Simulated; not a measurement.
# Lattice dynamics of SbAs (R3m), part 2 of 2

Task: relax SbAs (R3m), then find its harmonic phonons.

DFT PBEsol, scalar-relativistic, plane waves, PAW.

So far: The starting structure; Relaxation. The relaxed cell has a = 4.055, c = 10.539 Å (conventional setting).

### Step 3. Relaxing to small forces for the phonons

Phonons need a cell at rest on their own settings, so the relaxation is repeated with tight tolerances on forces and stress on the k mesh and occupations of the first response run.

input.yaml reads:

```yaml
crystal:
  lattice:
    - [2.0274778854, 1.1705649029, 3.5128497723]
    - [-2.0274778854, 1.1705649029, 3.5128497723]
    - [0.0, -2.3411298059, 3.5128497723]
  atoms:
    - { symbol: Sb, position: [0.2337473978, 0.2337473978, 0.2337473978] }
    - { symbol: As, position: [0.7662506022, 0.7662506022, 0.7662506022] }
kpoints:
  mp_grid: { grid: [15, 15, 15] }
hamiltonian:
  xc: pbesol
scf:
  occupations: { method: methfessel_paxton, width: 0.2 }
output:
  forces: true
  stress: true
  eigenvalues: true
relax:
  adjacent_minimum: "off"
  f_tol: 0.001
  max_steps: 60
  cell: { stress_tol: 0.01 }
```

Command:

```sh
dft run input.yaml --threads 4 --pin off --max-ram 14336MiB --backend cpu --events-out ev --progress --plain --runs-dir out
```

Numbers of over 12 decimals in the logs are rounded to 6 here.

Log:

```text
[...]
Crystal: 2 atoms, lattice volume = 50.022 Å³
Basis set: ecut = 420 eV, 965 PW (Γ), exchange–correlation on 60×60×60 points (8 copies of the dense FFT grid, shifted against one another)
Bands: 19, of which v1, the nominal top of the filled ones, is band 15 counted from 1 (14 counted from 0)
Symmetry: 6 space group operations
[...]
k-points: 344 of 3375 (time reversal used)
[...]
k-point 343: bands = [... 11 lower, 1.0310, 8.3489, 8.9851, 10.2672, 10.9417, 11.1611, 12.6104, 18.1404]
--- Relaxed structure (3 steps of the walk, 3 accepted, 1 SCFs on fresh bases) ---
[...]
cell:  # Å, volume = 50.0215 Å³
    - [2.027894, 1.170805, 3.511362]
    - [-2.027894, 1.170805, 3.511362]
    - [0, -2.341610, 3.511362]
  atoms:
    - { symbol: Sb, position: [0.233724, 0.233724, 0.233724] }
    - { symbol: As, position: [0.766274, 0.766274, 0.766274] }
[key lines of the parts left out:]
SCF converged after 6 iterations
Free energy (F): -11221.125748 eV
Fermi energy:    10.605046 eV
P = ⅓ Tr σ = 0.0006 GPa (0.006 kbar)
```

Run time: 25 s. Hardware: 4 threads of Arm Neoverse V2, shared host; peak memory 0.67 GiB.

Little changed from the start: no atom moved by 0.005 Å and no cell edge by 0.1 %.

This step gave:

```yaml
pressure: 5.95e-4 GPa
```

The largest force component left is 0.67 meV/Å and the pressure is 0.001 GPa, within the tolerances set. The cell now holds 25.01 Å³/atom.

### Step 4. Modes at Γ

The zone centre is the only wavevector solved here; it holds the modes that light can see, as far as symmetry allows. No field response is asked, since the mesh shows no gap.

input.yaml, the sections that differ from step 3:

```yaml
crystal:
  lattice:
    - [2.0278935459, 1.1708048846, 3.5113624308]
    - [-2.0278935459, 1.1708048846, 3.5113624308]
    - [0.0, -2.3416097693, 3.5113624308]
  atoms:
    - { symbol: Sb, position: [0.2337239347, 0.2337239347, 0.2337239347] }
    - { symbol: As, position: [0.7662740653, 0.7662740653, 0.7662740653] }
output:
  eigenvalues: true
phonons:
  method: dfpt
# kpoints, hamiltonian, scf: as in step 3
# relax: removed
```

Log:

```text
[...]
Crystal: 2 atoms, lattice volume = 50.021 Å³
Basis set: ecut = 420 eV, 965 PW (Γ), exchange–correlation on 60×60×60 points (8 copies of the dense FFT grid, shifted against one another)
Bands: 19, of which v1, the nominal top of the filled ones, is band 15 counted from 1 (14 counted from 0)
Symmetry: 6 space group operations
k-points: 904 of 3375 (irreducible under 2 space group operations, time reversal used)
[...]
SCF iter   1: F=—  HF=-11221.129594 eV  |F-HF|=—  |Δ(HF+E_count)|=         —  Δρ=3.32e-3  dr2=9.03e-3  ethr=1.77e-3  ⟨swp⟩=5.2  Hψ=81372  notcnv=0
[...]
SCF iter  11: F=-11221.125748 eV  HF=-11221.125748 eV  |F-HF|=1.82e-12  |Δ(HF+E_count)|=  1.82e-12  S|Δr|=    0.00e0  Δρ=6.40e-8  dr2=3.35e-12  ethr=1.00e-12  ⟨swp⟩=5.3  Hψ=66482  notcnv=0
SCF 1 converged in 11 iterations: F = -11221.125748 eV  dr2 = 3.35e-12
[...]
DFPT response loops at Γ: preconditioner auto → Kerker (q_TF=auto, 2.505 Å⁻¹) (partly filled bands, converged f_vac=0.000); β = 1.00, the filter's whole step (`scf.mixing.beta` (0.50) is not read by the response loops under this deck's `scf.mixing.preconditioner`; to damp them name `kerker` or `kerker_dos`, under which they read `scf.mixing.beta`, and type it under 1.00, their step now; both keys bind the ground state too); Broyden in place of MSR1
SCF converged after 11 iterations
[...]
Free energy (F): -11221.125748 eV
[...]
Internal energy: -11221.127197 eV  (E = F + TS)
E sigma→0 (E₀):  -11221.126110 eV
Entropy (-TS):   0.001450 eV (0.725 meV/atom)
Fermi energy:    10.605046 eV
[...]
--- Band table (eV; the first three rows and the last of 904) ---
  k-point 0: bands = [... 11 lower, 5.4864, 8.5011, 8.7234, 8.7234, 13.0938, 13.8047, 13.8047, 16.3441]
  k-point 1: bands = [... 11 lower, 5.2406, 8.5233, 8.7099, 8.8168, 13.0655, 13.6416, 13.6641, 16.0597]
  k-point 2: bands = [... 11 lower, 4.6211, 8.5281, 8.6751, 9.0619, 12.8937, 13.2355, 13.2769, 15.7330]
  k-point 903: bands = [... 11 lower, 1.0310, 8.3489, 8.9851, 10.2672, 10.9417, 11.1611, 12.6104, 18.1404]
--- Phonons (Γ-DFPT): 4 representative perturbations + reference, on 904 of 3375 k-points (Σ response iterations 12) ---
  k mesh reduced under 2 symmetry operations, with k and −k counted as one. Each operation leaves every solved perturbation unchanged. A smaller set is not used because it would not reduce the number of displacements times k-points to solve
  ASR residual: 3.830e-5 → 0.000e0 eV/Å²; symmetrization residual: 4.531e-5 eV/Å²
  ASR residual per site (eV/Å²): 3.83e-5 1.23e-5
  Γ frequencies (cm⁻¹): 0.00 0.00 0.00 120.24 120.24 173.60
  non-analytic LO–TO correction: not included (Born effective charges unavailable; polar crystals: no LO–TO splitting at Γ)
```

Elapsed: 90 s, on 4 threads; peak memory 2.6 GiB.

This step gave:

```
sum-rule residual before enforcement                    : 3.83e-5 eV/Å²
point group                                             : 3m
highest optical mode at the zone centre (no LO-TO term) : 173.6 cm⁻¹
lowest optical zone-centre mode                         : 120.2 cm⁻¹
```

Patterns of degenerate modes are one choice out of their space. Modes at Γ, with each element's share of the kinetic energy:

```
mode  frequency (cm⁻¹)  symmetry  Sb %  As %
   1               0.0  acoustic    62    38
   2               0.0  acoustic    62    38
   3               0.0  acoustic    62    38
   4             120.2         E    38    62
   5             120.2         E    38    62
   6             173.6        A1    38    62
```

Displacements in mode 5 (120.2 cm⁻¹), the largest set to 1:
```
Sb1  0.00 -0.62  0.00
As2  0.00  1.00  0.00
```

Displacements in mode 6 (173.6 cm⁻¹), the largest set to 1:
```
Sb1  0.00  0.00 -0.62
As2  0.00  0.00  1.00
```

Before it was imposed, the acoustic sum rule was missed by 3.8e-5 eV/Å². Small misses are needed for a sound result but don't prove that mesh and cutoff are converged. The lowest optical mode is real, 120 cm⁻¹.

### Step 5. Results

```json
{
  "space group after relaxation (within 0.01 Å)": "R3m",
  "volume per atom": "25.0 Å³",
  "electronic character": "no gap on this mesh",
  "highest optical mode at the zone centre (no LO-TO term)": "174 cm⁻¹",
  "lowest optical zone-centre mode": "120 cm⁻¹",
  "imaginary modes at Γ (the only wavevector solved)": "none"
}
```

In words: The structure is stable against zone-centre distortions, since no mode there is imaginary; other wavevectors were not solved, so zone-boundary instabilities are untested. The optical modes at Γ span 120 to 174 cm⁻¹. No dispersion was computed. With no gap, or one that is small against the smearing, the frequencies hang on the k mesh and the smearing, most of all near Kohn anomalies. A semilocal functional can close a gap that the real compound would have, so the metallic treatment may be an artefact of the level. Spin-orbit coupling is left out, which can matter for the heavy elements here. These are harmonic frequencies at zero temperature: anharmonic shifts, linewidths and thermal expansion are left out.

[Logs are printed without paths, hosts, clocks, repeated set-up lines and the standing remarks that a program may print on its own settings, such as how far it seeks lower states.]

[Hosts, paths, dates, database ids (printed as entryN), source tags and the programs' standing remarks are cut or masked in the printed files.]
